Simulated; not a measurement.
## Angle-resolved view of the (100) face of CsCl-type RuSi (slab Ru6Si5)

Aim: the bands that angle-resolved photoemission would see on the (100) face of CsCl-type RuSi (slab Ru6Si5), and the vacuum level.

Calculated with an electronic-structure code; DFT, PBEsol, plane-wave PAW, default files, scalar-relativistic.

### Step 1. Starting point

The cell holds 11 atoms: 6 Ru and 5 Si. Its edges and angles: a = 2.916 Å, b = 2.916 Å, c = 27.581 Å, α = 90.0°, β = 90.0°, γ = 90.0°. It derives from SiRu. How the cell was made: not stoichiometric; both faces alike. Regions: L1, 1 atom (1 Ru); L2, 1 atom (1 Si); L3, 1 atom (1 Ru); mid, 1 atom (1 Si); rest, 7 atoms (3 Si and 4 Ru). Vacuum lies along c.

### Step 2. Relaxing the atoms

Levels and vacuum steps follow bond lengths, so the atoms are relaxed first. 5 atoms are held to stand for the bulk.

Contents of input.yaml:

```yaml
crystal:
  lattice:
    - [2.91612407, 0.0, 0.0]
    - [0.0, 2.91612407, 0.0]
    - [0.0, 0.0, 27.58062035]
  atoms:
    - { symbol: Ru, position: [1.0, 1.0, 0.764327273] }
    - { symbol: Si, position: [0.5, 0.5, 0.711461819] }
    - { symbol: Ru, position: [1.0, 1.0, 0.658596364] }
    - { symbol: Si, position: [0.5, 0.5, 0.605730909] }
    - { symbol: Ru, position: [1.0, 1.0, 0.552865455] }
    - { symbol: Si, position: [0.5, 0.5, 0.5] }
    - { symbol: Ru, position: [1.0, 1.0, 0.447134545] }
    - { symbol: Si, position: [0.5, 0.5, 0.394269091] }
    - { symbol: Ru, position: [1.0, 1.0, 0.341403636] }
    - { symbol: Si, position: [0.5, 0.5, 0.288538181] }
    - { symbol: Ru, position: [1.0, 1.0, 0.235672727] }
kpoints:
  mp_grid: { grid: [10, 10, 1] }
scf:
  occupations: { method: fermi_dirac, width: 0.05 }
  n_extra_bands: 10
hamiltonian:
  xc: pbesol
  pseudopotentials: { kind: paw }
output:
  forces: true
  write_potential: true
  volumetric_format: []
relax:
  f_tol: 0.03
  max_steps: 45
  constraints: [{ sites: [3, 4, 5, 6, 7] }]
```

Launch:

```bash
$ dft run input.yaml --threads 4 --pin off --max-ram 14336MiB --backend cpu --events-out ev --progress --plain --runs-dir out
```

Numbers of over 12 decimals in the logs are rounded to 6 here.

The program printed:

```text
scf.n_extra_bands = 10 over 58 filled bands (N_el = 116.0): the run solves 68 bands
Engine: dft, aarch64-unknown-linux-gnu
Pseudopotentials: kind: paw
Pseudopotential: Ru, paw, valence charge 16, recommended cutoff 420 eV (normal), Ru.paw
Pseudopotential: Si, paw, valence charge 4, recommended cutoff 420 eV (normal), Si.paw
Functional definition: PBEsol
  exchange = pbesol_x
  correlation = pbesol_c
Crystal: 11 atoms, lattice volume = 234.540 Å³
Basis set: ecut = 420 eV, 4545 PW (Γ), exchange–correlation on 40×40×384 points (8 copies of the dense FFT grid, shifted against one another)
Bands: 68, of which v1, the nominal top of the filled ones, is band 58 counted from 1 (57 counted from 0)
Symmetry: 16 space group operations
Space group: P4/mmm (ITA 123), of the structure as read, at distance tolerance 6.2e-5 Å
k-points: 21 of 100
Non-local potential: Ru, projectors of the file, l = 0: 3, l = 1: 2, l = 2: 2, l = 3: 1
Non-local potential: Si, projectors of the file, l = 0: 2, l = 1: 2, l = 2: 2
PAW form: soft (Blöchl's): semilocal exchange-correlation on the pseudo side does not see the compensation charge
PAW frozen core: Ru, regenerated for the run's functional, and the local potential with it (the file was generated under x = pbe(κ = 0.804, μ = 0.219515), c = pbe(β = 0.066725))
PAW frozen core: Si, regenerated for the run's functional, and the local potential with it (the file was generated under x = pbe(κ = 0.804, μ = 0.219515), c = pbe(β = 0.066725))
PAW one-centre angular grid: Ru, 590 points (default); XC on 64 Gauss nodes
PAW one-centre angular grid: Si, 110 points (default); XC on 64 Gauss nodes
Initial density: superposition of atomic densities (neutral atoms: chi_scale 0, normalization atom), corrected by the library's trained network
Initial wavefunctions: pseudopotential atomic-orbital guess
Functional: x = pbesol(κ = 0.804, μ = 0.123457), c = pbesol(β = 0.046)
SCF iter   1: F=—  HF=-38010.067382 eV  |F-HF|=—  |Δ(HF+E_count)|=         —  Δρ=1.10e-2  dr2=1.76e0  ethr=1.77e-3  ⟨swp⟩=10.3  Hψ=7367  notcnv=0  defer=5
preconditioner: auto → LDOS  [metal: Δε(μ)=0.035 eV  Ē_g=5.859 eV  σ=0.050 eV  W_gap=0.17  n_scr=56 (ndim 8)  ℏωp=20.0 eV  f_vac=0.354  D(μ)=4.13/eV (n_scr^D=14)  β→1.0]
SCF iter   2: F=—  HF=-38010.503047 eV  |F-HF|=—  |Δ(HF+E_count)|=   4.36e-1  Δρ=2.23e-2  dr2=1.40e1  ethr=1.52e-3  ⟨swp⟩=3.4  Hψ=2525  notcnv=0  defer=16  recentre
SCF iter   3: F=—  HF=-38009.987540 eV  |F-HF|=—  |Δ(HF+E_count)|=   5.16e-1  Δρ=3.92e-3  dr2=4.41e-1  ethr=1.52e-3  ⟨swp⟩=2.9  Hψ=2355  notcnv=0  defer=25
SCF iter   4: F=—  HF=-38009.976685 eV  |F-HF|=—  |Δ(HF+E_count)|=   1.09e-2  Δρ=1.38e-3  dr2=6.06e-3  ethr=3.80e-4  ⟨swp⟩=2.2  Hψ=1888  notcnv=0  defer=29
SCF iter   5: F=—  HF=-38009.976054 eV  |F-HF|=—  |Δ(HF+E_count)|=   6.31e-4  Δρ=4.93e-4  dr2=8.51e-3  ethr=5.23e-6  ⟨swp⟩=2.8  Hψ=2520  notcnv=0  defer=29
SCF iter   6: F=—  HF=-38009.975925 eV  |F-HF|=—  |Δ(HF+E_count)|=   1.30e-4  Δρ=1.15e-4  dr2=1.95e-4  ethr=5.23e-6  ⟨swp⟩=1.1  Hψ=1429  notcnv=0  defer=29
SCF iter   7: F=—  HF=-38009.975944 eV  |F-HF|=—  |Δ(HF+E_count)|=   1.89e-5  Δρ=5.07e-5  dr2=2.41e-5  ethr=1.94e-8  ⟨swp⟩=13.2  Hψ=15407  notcnv=0
SCF iter   8: F=-38009.975939 eV  HF=-38009.975945 eV  |F-HF|=5.91e-6  |Δ(HF+E_count)|=   9.59e-7  Δρ=2.78e-5  dr2=7.00e-6  ethr=1.94e-8  ⟨swp⟩=14.0  Hψ=15073  notcnv=0
SCF 1 converged in 8 iterations: F = -38009.975939 eV  dr2 = 7.00e-6
  greatest PAW one-centre occupation: 0.999 electrons in one spin orbital (limit 2), on the Ru atom at site 10 (counted from 0), in its partial waves of l = 0
relax step   1: F+E_penalty+E_count = -38009.97593863 eV  Δ(F+E_penalty+E_count) = +0.000e0 eV  max|allowed force component| = 1.956e0 eV/Å  Δτ_max = 0.0000 Å  (8 SCF iters, dr2 threshold 2.25e-5 eV, accepted)
Initial density: handed on by an earlier stage of this run
Initial wavefunctions: those handed on with the density
iter 1 solved again at ethr=1.31e-3 eV; its pass at ethr=3.10e-3 eV (dr2=1.51e0 eV) is discarded
SCF iter   1: F=—  HF=-38010.532340 eV  |F-HF|=—  |Δ(HF+E_count)|=         —  Δρ=2.10e-2  dr2=1.50e0  ethr=1.31e-3  ⟨swp⟩=1.8  Hψ=5286  notcnv=0  defer=16
preconditioner: auto → LDOS  [metal: Δε(μ)=0.011 eV  Ē_g=6.014 eV  σ=0.050 eV  W_gap=0.05  n_scr=56 (ndim 8)  ℏωp=20.0 eV  f_vac=0.369  D(μ)=6.30/eV (n_scr^D=38)  β→1.0]
SCF iter   2: F=—  HF=-38010.438826 eV  |F-HF|=—  |Δ(HF+E_count)|=   9.35e-2  Δρ=7.62e-3  dr2=3.33e-1  ethr=1.29e-3  ⟨swp⟩=3.0  Hψ=2390  notcnv=0  defer=16
SCF iter   3: F=—  HF=-38010.394732 eV  |F-HF|=—  |Δ(HF+E_count)|=   4.41e-2  Δρ=3.05e-3  dr2=6.96e-2  ethr=2.87e-4  ⟨swp⟩=3.1  Hψ=2946  notcnv=0  defer=26
SCF iter   4: F=—  HF=-38010.383754 eV  |F-HF|=—  |Δ(HF+E_count)|=   1.10e-2  Δρ=6.34e-4  dr2=1.95e-3  ethr=6.00e-5  ⟨swp⟩=2.2  Hψ=2288  notcnv=0  defer=28
SCF iter   5: F=—  HF=-38010.383689 eV  |F-HF|=—  |Δ(HF+E_count)|=   6.56e-5  Δρ=1.64e-4  dr2=1.87e-4  ethr=1.68e-6  ⟨swp⟩=2.9  Hψ=2768  notcnv=0  defer=28
SCF iter   6: F=-38010.383697 eV  HF=-38010.383695 eV  |F-HF|=2.85e-6  |Δ(HF+E_count)|=   5.83e-6  Δρ=6.72e-5  dr2=1.49e-5  ethr=8.62e-8  ⟨swp⟩=13.5  Hψ=15743  notcnv=0
SCF 2 converged in 6 iterations: F = -38010.383697 eV  dr2 = 1.49e-5
relax step   2: F+E_penalty+E_count = -38010.38369747 eV  Δ(F+E_penalty+E_count) = -4.078e-1 eV  max|allowed force component| = 1.062e0 eV/Å  Δτ_max = 0.1907 Å  (6 SCF iters, dr2 threshold 1.00e-4 eV, accepted)
SCF iter   1: F=—  HF=-38010.473525 eV  |F-HF|=—  |Δ(HF+E_count)|=         —  Δρ=3.91e-3  dr2=5.53e-2  ethr=9.34e-4  ⟨swp⟩=4.0  Hψ=2687  notcnv=0  defer=29
preconditioner: auto → LDOS  [metal: Δε(μ)=0.015 eV  Ē_g=5.980 eV  σ=0.050 eV  W_gap=0.08  n_scr=56 (ndim 8)  ℏωp=20.0 eV  f_vac=0.368  D(μ)=6.13/eV (n_scr^D=30)  β→1.0]
SCF iter   2: F=—  HF=-38010.477417 eV  |F-HF|=—  |Δ(HF+E_count)|=   3.89e-3  Δρ=2.70e-3  dr2=8.25e-2  ethr=4.77e-5  ⟨swp⟩=3.0  Hψ=3170  notcnv=0  defer=29
SCF iter   3: F=—  HF=-38010.462776 eV  |F-HF|=—  |Δ(HF+E_count)|=   1.46e-2  Δρ=1.00e-3  dr2=5.54e-3  ethr=4.77e-5  ⟨swp⟩=2.2  Hψ=2275  notcnv=0  defer=29
SCF iter   4: F=—  HF=-38010.461561 eV  |F-HF|=—  |Δ(HF+E_count)|=   1.21e-3  Δρ=1.14e-4  dr2=4.48e-5  ethr=4.77e-6  ⟨swp⟩=3.1  Hψ=2819  notcnv=0  defer=29
SCF iter   5: F=-38010.461541 eV  HF=-38010.461553 eV  |F-HF|=1.17e-5  |Δ(HF+E_count)|=   8.41e-6  Δρ=5.13e-5  dr2=1.38e-5  ethr=3.86e-8  ⟨swp⟩=14.8  Hψ=16462  notcnv=0
SCF 3 converged in 5 iterations: F = -38010.461541 eV  dr2 = 1.38e-5
relax step   3: F+E_penalty+E_count = -38010.46154102 eV  Δ(F+E_penalty+E_count) = -7.784e-2 eV  max|allowed force component| = 3.048e-1 eV/Å  Δτ_max = 0.0376 Å  (5 SCF iters, dr2 threshold 7.05e-5 eV, accepted)
[...]
relax step   4: F+E_penalty+E_count = -38010.46888450 eV  Δ(F+E_penalty+E_count) = -7.343e-3 eV  max|allowed force component| = 3.025e-2 eV/Å  Δτ_max = 0.0199 Å  (5 SCF iters, dr2 threshold 7.65e-6 eV, accepted)
SCF iter   1: F=—  HF=-38010.468776 eV  |F-HF|=—  |Δ(HF+E_count)|=         —  Δρ=1.79e-4  dr2=3.22e-4  ethr=1.18e-6  ⟨swp⟩=2.0  Hψ=2252  notcnv=0  defer=30
preconditioner: auto → LDOS  [metal: Δε(μ)=0.004 eV  Ē_g=5.984 eV  σ=0.050 eV  W_gap=0.02  n_scr=56 (ndim 8)  ℏωp=20.0 eV  f_vac=0.368  D(μ)=5.85/eV (n_scr^D=18)  β→1.0]
SCF iter   2: F=—  HF=-38010.468765 eV  |F-HF|=—  |Δ(HF+E_count)|=   1.08e-5  Δρ=8.46e-5  dr2=7.24e-5  ethr=2.78e-7  ⟨swp⟩=2.0  Hψ=2189  notcnv=0  defer=30
SCF iter   3: F=—  HF=-38010.468949 eV  |F-HF|=—  |Δ(HF+E_count)|=   1.84e-4  Δρ=5.02e-5  dr2=2.87e-5  ethr=6.24e-8  ⟨swp⟩=3.2  Hψ=2664  notcnv=0  defer=30
SCF iter   4: F=—  HF=-38010.468945 eV  |F-HF|=—  |Δ(HF+E_count)|=   4.04e-6  Δρ=1.67e-5  dr2=3.58e-6  ethr=2.47e-8  ⟨swp⟩=2.1  Hψ=1910  notcnv=0  defer=30
SCF iter   5: F=-38010.468945 eV  HF=-38010.468945 eV  |F-HF|=7.16e-8  |Δ(HF+E_count)|=   2.91e-7  Δρ=3.11e-6  dr2=7.92e-8  ethr=8.62e-11  ⟨swp⟩=11.4  Hψ=13359  notcnv=0
SCF 5 converged in 5 iterations: F = -38010.468945 eV  dr2 = 7.92e-8
relax step   5: F+E_penalty+E_count = -38010.46894467 eV  Δ(F+E_penalty+E_count) = -6.017e-5 eV  max|allowed force component| = 8.653e-4 eV/Å  Δτ_max = 0.0019 Å  (5 SCF iters, accepted)
NSCF: frozen V_eff on 21 k-points
the band table was solved once a step of the walk had ended and its energy, with any forces and stress, was formed, with the checks that follow a solve (7738 applications of the Hamiltonian). They found nothing against the state; the energy, forces and stress were not computed again (output.eigenvalues in the input reference)
WARN: The output density's exchange-correlation potential varies sharply where the density is thin. Do not read a vacuum level from v_tot or v_xc, or from such a field of the output density. On a cell that repeats whose density bears no net charge and no dipole along the vacuum's axis use v_es (v_loc + v_h of the components); under efield.dipole_correction with no amplitude use v_es + v_field, which holds any externa [...]
SCF converged after 5 iterations
Free energy (F): -38010.468945 eV
Harris-Foulkes:  -38010.468945 eV  (|F-HF|=7.16e-8)
Internal energy: -38010.420539 eV  (E = F + TS)
E sigma→0 (E₀):  -38010.444742 eV
Entropy (-TS):   -0.048406 eV (-4.401 meV/atom)
Fermi energy:    9.587860 eV
--- Per-component energies (eV) ---
  E_band       = -1547.545732
  E_kinetic    = 3332.834630
  E_local      = -115436.537216  (includes V_loc(G=0)·N_el)
  E_nonlocal   = 2201.163710
  E_hartree    = 55697.682336
  E_xc         = -1424.374061
  E_vxc        = -1685.018137  (∫ρ·V_xc dr)
  E_paw        = -22896.999992  (= ΣΔE_a)
  E_vpaw       = -1355.387250  (= ΣTr[D̂ρ^β])
  E_aug_tail   = -0.001223  (compensation charges beyond the density's cutoff)
  E_ewald      = 40514.133699
  E_core_change = 1.677579  (= ΣΔE_core)
  E_smearing   = -0.048406  (= −TS)
  E_closure    = -0.000000  (closes the sum)
  Σ components = -38010.468945   (vs F -38010.468945, Δ=0.00e0)
--- Forces (eV/Å), atoms counted from 1 ---
  atom   1  Ru     0.00000000     0.00000000    -0.00013018
  atom   2  Si    -0.00000000     0.00000000     0.00030054
  atom   3  Ru     0.00000000    -0.00000000     0.00086532
  atom   4  Si    -0.00000000     0.00000000     0.30483762
  atom   5  Ru     0.00000000    -0.00000000    -0.45796689
  atom   6  Si    -0.00000000     0.00000000     0.00000000
  atom   7  Ru     0.00000000    -0.00000000     0.45796689
  atom   8  Si     0.00000000     0.00000000    -0.30483762
  atom   9  Ru     0.00000000    -0.00000000    -0.00086532
  atom  10  Si     0.00000000     0.00000000    -0.00030054
  atom  11  Ru     0.00000000     0.00000000     0.00013018
  max |Σ_I F_I| component: 6.69e-18 eV/Å
--- Band table (eV; the first three rows and the last of 21) ---
  k-point 0: bands = [... 54 lower, 9.2083, 9.3287, 9.3382, 9.3382, 9.3537, 9.8622, 9.8624, 10.8463, ... 6 higher]
  k-point 1: bands = [... 54 lower, 9.0946, 9.2513, 9.3764, 9.4906, 9.4987, 9.6556, 9.6597, 10.9581, ... 6 higher]
  k-point 2: bands = [... 54 lower, 8.6678, 9.0530, 9.0992, 9.4163, 9.5094, 9.9133, 9.9240, 11.0161, ... 6 higher]
  k-point 20: bands = [... 54 lower, 10.5204, 10.5735, 10.6346, 10.6346, 10.7359, 10.7746, 10.7759, 11.2822, ... 6 higher]
--- Relaxed structure (5 steps of the walk, 5 accepted, 0 SCFs on fresh bases) ---
  F+E_penalty+E_count = -38010.46894467 eV   max|allowed force component| = 8.653e-4 eV/Å
  atoms:
    - { symbol: Ru, position: [1.000000, 1.000000, 0.757750] }
    - { symbol: Si, position: [0.500000, 0.500000, 0.713448] }
    - { symbol: Ru, position: [1.000000, 1.000000, 0.656230] }
    - { symbol: Si, position: [0.500000, 0.500000, 0.605731] }
    - { symbol: Ru, position: [1.000000, 1.000000, 0.552865455] }
    - { symbol: Si, position: [0.500000, 0.500000, 0.5] }
    - { symbol: Ru, position: [1.000000, 1.000000, 0.447134545] }
    - { symbol: Si, position: [0.500000, 0.500000, 0.394269] }
    - { symbol: Ru, position: [1.000000, 1.000000, 0.343770] }
    - { symbol: Si, position: [0.500000, 0.500000, 0.286552] }
    - { symbol: Ru, position: [1.000000, 1.000000, 0.242250] }
```

It took 27 s on 4 threads of Arm Neoverse V1, shared host; peak memory 0.81 GiB; 1.7 min of CPU time.

Step by step:

```
step  energy less that of the first step (eV)  largest force component (eV/Å)
   1                                   0.0000                          1.9558
   2                                  -0.4078                          1.0621
   3                                  -0.4856                          0.3048
   4                                  -0.4929                          0.0303
   5                                  -0.4930                          0.0009
```

The run keeps the 16 symmetry operations that it works with, so distortions that break them were not tested.

The atoms that moved most (Å):

```
atom     dx     dy      dz  length
 Ru1  0.000  0.000  -0.181   0.181
Ru11  0.000  0.000   0.181   0.181
 Ru3  0.000  0.000  -0.065   0.065
 Ru9  0.000  0.000   0.065   0.065
Si10  0.000  0.000  -0.055   0.055
 Si2  0.000  0.000   0.055   0.055
```

The relaxed structure:

```cif
data_structure
_symmetry_space_group_name_H-M 'P 1'
_symmetry_Int_Tables_number 1
_cell_length_a 2.9161
_cell_length_b 2.9161
_cell_length_c 27.5806
_cell_angle_alpha 90.000
_cell_angle_beta 90.000
_cell_angle_gamma 90.000
_cell_volume 234.54
loop_
_atom_site_label
_atom_site_type_symbol
_atom_site_fract_x
_atom_site_fract_y
_atom_site_fract_z
_atom_site_occupancy
Ru1 Ru 0.00000 0.00000 0.75775 1
Si2 Si 0.50000 0.50000 0.71345 1
Ru3 Ru 0.00000 0.00000 0.65623 1
Si4 Si 0.50000 0.50000 0.60573 1
Ru5 Ru 0.00000 0.00000 0.55287 1
Si6 Si 0.50000 0.50000 0.50000 1
Ru7 Ru 0.00000 0.00000 0.44713 1
Si8 Si 0.50000 0.50000 0.39427 1
Ru9 Ru 0.00000 0.00000 0.34377 1
Si10 Si 0.50000 0.50000 0.28655 1
Ru11 Ru 0.00000 0.00000 0.24225 1
```

Numbers from this step:

```yaml
free_energy: -38010.4689 eV
energy_at_zero_smearing: -38010.4447 eV
smearing_term_ts: 0.04841 eV
fermi_energy: 9.588 eV
symmetry_operations: 16
work_function_upper_face: 4.519 eV
work_function_lower_face: 4.519 eV
```

The relaxation ends 45 meV an atom lower, with a largest force component of 8.6e-4 eV/Å on the free atoms.

### Step 3. Layer-resolved bands, DOS and potential

The main run: bands along the zone's path, each state's share in the top and middle regions, the DOS and the planar potential.

Contents of input.yaml:

```yaml
crystal:
  lattice:
    - [2.91612407, 0.0, 0.0]
    - [0.0, 2.91612407, 0.0]
    - [0.0, 0.0, 27.58062035]
  atoms:
    - { symbol: Ru, position: [1.0, 1.0, 0.7577498466] }
    - { symbol: Si, position: [0.5, 0.5, 0.7134479593] }
    - { symbol: Ru, position: [1.0, 1.0, 0.6562301671] }
    - { symbol: Si, position: [0.5, 0.5, 0.605730909] }
    - { symbol: Ru, position: [1.0, 1.0, 0.552865455] }
    - { symbol: Si, position: [0.5, 0.5, 0.5] }
    - { symbol: Ru, position: [1.0, 1.0, 0.447134545] }
    - { symbol: Si, position: [0.5, 0.5, 0.394269091] }
    - { symbol: Ru, position: [1.0, 1.0, 0.3437698329] }
    - { symbol: Si, position: [0.5, 0.5, 0.2865520407] }
    - { symbol: Ru, position: [1.0, 1.0, 0.2422501534] }
kpoints:
  mp_grid: { grid: [12, 12, 1] }
scf:
  occupations: { method: fermi_dirac, width: 0.05 }
  n_extra_bands: 10
hamiltonian:
  xc: pbesol
  pseudopotentials: { kind: paw }
output:
  forces: true
  write_potential: true
  volumetric_format: []
  dos:
    projected: true
    de: 0.05
    e_range: [-30, 12]
    method: { smearing: { sigma: 0.15, scheme: gaussian } }
  eigenstates:
    kpoints:
      - [0.5, 0.5, 0.0]
      - [0.46428571, 0.46428571, 0.0]
      - [0.42857143, 0.42857143, 0.0]
      - [0.39285714, 0.39285714, 0.0]
      - [0.35714286, 0.35714286, 0.0]
      - [0.32142857, 0.32142857, 0.0]
      # [... 26 more points ...]
      - [0.5, 0.4, 0.0]
      - [0.5, 0.45, 0.0]
    e_range: [-8.0, 4.0]
    unfold:
      supercell_matrix: [[1, 0, 0], [0, 1, 0], [0, 0, 1]]
      layers:
        axis: 3
        edges: [0.09722, 0.315161, 0.427088, 0.572912, 0.684838, 0.902779]
```

The program printed:

```text
[...]
Crystal: 11 atoms, lattice volume = 234.540 Å³
Basis set: ecut = 420 eV, 4545 PW (Γ), exchange–correlation on 40×40×384 points (8 copies of the dense FFT grid, shifted against one another)
Bands: 68, of which v1, the nominal top of the filled ones, is band 58 counted from 1 (57 counted from 0)
Symmetry: 16 space group operations
[...]
k-points: 28 of 144
[...]
SCF iter   1: F=—  HF=-38010.523965 eV  |F-HF|=—  |Δ(HF+E_count)|=         —  Δρ=8.69e-3  dr2=4.90e-1  ethr=1.77e-3  ⟨swp⟩=10.7  Hψ=9968  notcnv=0  defer=20
[...]
SCF iter   8: F=-38010.485787 eV  HF=-38010.485787 eV  |F-HF|=3.03e-8  |Δ(HF+E_count)|=   3.54e-7  Δρ=3.56e-6  dr2=2.35e-8  ethr=8.62e-11  ⟨swp⟩=21.9  Hψ=18058  notcnv=0
SCF 1 converged in 8 iterations: F = -38010.485787 eV  dr2 = 2.35e-8
[...]
NSCF: frozen V_eff on 34 k-points
[...]
SCF converged after 8 iterations
Free energy (F): -38010.485787 eV
[...]
Internal energy: -38010.435381 eV  (E = F + TS)
E sigma→0 (E₀):  -38010.460584 eV
Entropy (-TS):   -0.050406 eV (-4.582 meV/atom)
Fermi energy:    9.605272 eV
[...]
--- Forces (eV/Å), atoms counted from 1 ---
  atom   1  Ru     0.00000000     0.00000000    -0.11531878
  atom   2  Si     0.00000000     0.00000000     0.13671375
  atom   3  Ru    -0.00000000    -0.00000000    -0.02211309
  atom   4  Si     0.00000000     0.00000000     0.35002232
  atom   5  Ru     0.00000000     0.00000000    -0.45355499
  atom   6  Si    -0.00000000     0.00000000     0.00000000
  atom   7  Ru     0.00000000     0.00000000     0.45355499
  atom   8  Si    -0.00000000     0.00000000    -0.35002232
  atom   9  Ru    -0.00000000    -0.00000000     0.02211309
  atom  10  Si    -0.00000000     0.00000000    -0.13671375
  atom  11  Ru     0.00000000     0.00000000     0.11531878
  max |Σ_I F_I| component: 2.78e-17 eV/Å
--- Band table (eV; the first three rows and the last of 28) ---
  k-point 0: bands = [... 54 lower, 9.2346, 9.3223, 9.3427, 9.3515, 9.3515, 9.9224, 9.9225, 10.8206, ... 6 higher]
  k-point 1: bands = [... 54 lower, 9.1499, 9.2700, 9.3888, 9.4597, 9.4613, 9.7739, 9.7756, 10.9073, ... 6 higher]
  k-point 2: bands = [... 54 lower, 8.7698, 9.2218, 9.2955, 9.4866, 9.5383, 9.7956, 9.8110, 10.9960, ... 6 higher]
  k-point 27: bands = [... 54 lower, 10.4978, 10.5300, 10.6413, 10.6413, 10.7363, 10.7661, 10.7671, 11.3556, ... 6 higher]
```

It took 18 s on 4 threads; peak memory 0.89 GiB; 69 s of CPU time.

In the SCF lines HF is the Harris–Foulkes energy and dr2 the Hartree energy of the density residual, in eV; the loop may stop once dr2 is under the threshold and the program's other checks hold. Hψ counts applications of the Hamiltonian.

Numbers from this step:

```yaml
free_energy: -38010.4858 eV
energy_at_zero_smearing: -38010.4606 eV
smearing_term_ts: 0.05041 eV
fermi_energy: 9.605 eV
zero_of_energy: Fermi level
share_of_occupied_states_in_no_projected_shell: 0.0138 of the occupied states in the window
dos_at_the_fermi_level: 5.951 states/eV/cell
work_function_upper_face: 4.492 eV
work_function_lower_face: 4.492 eV
```

(Continued in part 2 of 5.)

[Logs are printed without paths, hosts, clocks, repeated set-up lines and the standing remarks that a program may print on its own settings, such as how far it seeks lower states.]

[Hosts, paths, dates, database ids (printed as entryN), source tags and the programs' standing remarks are cut or masked in the printed files.]

[Maps of the electrostatic potential energy from the program leave out the sawtooth potential of an applied field or a dipole correction, so their vacuum need not be flat; work functions include it.]
